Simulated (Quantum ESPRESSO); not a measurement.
```
! title: KBr (Fm-3m): zone-centre phonons
! method: DFT LDA, scalar-relativistic, plane waves, PseudoDojo norm-conserving pseudopotentials
! program: Quantum ESPRESSO 7.5
! settings of one run: cutoff 79 Ry, 8×8×8 k-mesh, fixed occupations, response threshold 1.00e-18, field response on, q point (0, 0, 0)
! notes: These are harmonic frequencies at zero temperature: anharmonic shifts and linewidths and thermal expansion are left out.
! space group after relaxation: Fm-3m
! volume per atom: 32.3 Å³
! gap on the k-mesh: 4.32 eV
! highest optical zone-centre mode (no LO-TO term): 130.1 cm⁻¹
! highest mode moved by the LO-TO term: 172.3 cm⁻¹
! mean high-frequency dielectric constant: 2.76
! largest Born charge in size (third of the trace): 1.10 e
! mean static dielectric constant: 4.85
! imaginary optical modes at the zone centre (no q mesh in this session): none
CELL_PARAMETERS angstrom
-3.18496 0.00000 3.18496
0.00000 3.18496 3.18496
-3.18496 3.18496 0.00000
ATOMIC_POSITIONS crystal
K 0.00000 0.00000 0.00000
Br 0.50000 0.50000 0.50000
```

Measured cost of this study's runs, whether or not they are used above (LDA, KBr, 2 atoms), on shared hosts:

| program | run | k-mesh | cutoff | hardware | runs | wall time |
| --- | --- | --- | --- | --- | --- | --- |
| Quantum ESPRESSO's pw.x | SCF | 6×6×6 | 79 Ry | 4 MPI ranks of Arm Neoverse N1 | 1 | 9 s |
| Quantum ESPRESSO's pw.x | cell relaxation | 6×6×6 | 95 Ry | 4 MPI ranks of Arm Neoverse N1 | 1 | 90 s |
| Quantum ESPRESSO's pw.x | SCF | 8×8×8 | 79 Ry | 4 MPI ranks of Arm Neoverse N1 | 5 | 13 to 20 s each |
| Quantum ESPRESSO's ph.x | phonons by linear response | 8×8×8 | 79 Ry | 4 MPI ranks of Arm Neoverse N1 | 5 | 4.1 to 6.3 min each |
| Quantum ESPRESSO's dynmat.x | zone-centre modes, IR and Raman | 8×8×8 | 79 Ry | 1 thread of Arm Neoverse N1 | 2 | 0.48 to 0.49 s each |

Each time is that of one step. Some steps read the files of earlier runs, which need not all be listed here.

[Host names and launcher messages were left out of these logs when they were recorded.]

[Logs are printed without paths, hosts, clocks, repeated set-up lines and the standing remarks that a program may print on its own settings, such as how far it seeks lower states.]

[Hosts, paths, dates, database ids (printed as entryN), source tags and the programs' standing remarks are cut or masked in the printed files.]
